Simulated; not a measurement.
## BAs (F-43m): free strain along [111] against strain, fitted and tested on a withheld row

System: BAs (F-43m), 1 B and 1 As in the cell. From the study “BAs (F-43m) under biaxial strain in the (111) plane”.

Method: DFT PBE, scalar-relativistic, plane waves, PAW; PAW set soft_1. Settings shared by all rows: cutoff 420 eV. Only the zone centre was solved, so an instability at another wavevector cannot show here.

Stress is positive in compression; energies are extrapolated to zero smearing, and E0 is that at rest; the axis is the normal of the plane; the edges not held and the atoms are relaxed in each cell.

Computed values, one withheld:

```csv
strain (%),free strain along [111] (%)
-4,0.937
-3,0.687
-2,0.447
-1,0.218
0,0.000
1,?
2,-0.407
3,-0.598
4,-0.778
```

Q: Fit the rows given and predict the free strain along [111] at strain = 1 %.

**Law.** A free edge answers a strain in proportion at first, so a cubic holds the ratio and its change. In symbols, y = c0 + c1 x + c2 x² + c3 x³, both in %, with free strain along [111] in %.

**Fit.** Least squares on 8 rows gives c0 = -1.1940e-4, c1 = -0.21343, c2 = 0.0049739 and c3 = -6.1647e-5.

```csv
strain (%),computed,fit,computed − fit
-4,0.937,0.9371,-0.0001
-3,0.687,0.6866,0.0004
-2,0.447,0.4471,-0.0001
-1,0.218,0.2183,-0.0003
0,0.000,-0.0001,0.0001
2,-0.407,-0.4076,0.0006
3,-0.598,-0.5973,-0.0007
4,-0.778,-0.7782,0.0002
```

At zero strain the ratio is −c1 = 0.213, the biaxial relaxation ratio of this plane.

**Prediction.** At strain = 1 % the law predicts -0.2086 %. The computed value is -0.208 %, within one unit of its last digit of the prediction. The row lies between fitted rows, so this is an interpolation. The miss is of the size of the rounding of the printed values.

Wall times in the study that this comes from, which may hold more runs than are used here (PBE, BAs, 2 atoms, cutoff 420 eV), all on 4 threads of Arm Neoverse V2, shared host:

| run | k-mesh | runs | wall time |
| --- | --- | --- | --- |
| cell relaxation | 10×10×10 | 1 | 2 s |
| cell relaxation | 12×12×12 | 9 | 2.5 to 7.9 s each |
| DFPT phonons | 12×12×12 | 9 | 19 to 26 s each |

[Logs are printed without paths, hosts, clocks, repeated set-up lines and the standing remarks that a program may print on its own settings, such as how far it seeks lower states.]

[Hosts, paths, dates, database ids (printed as entryN), source tags and the programs' standing remarks are cut or masked in the printed files.]
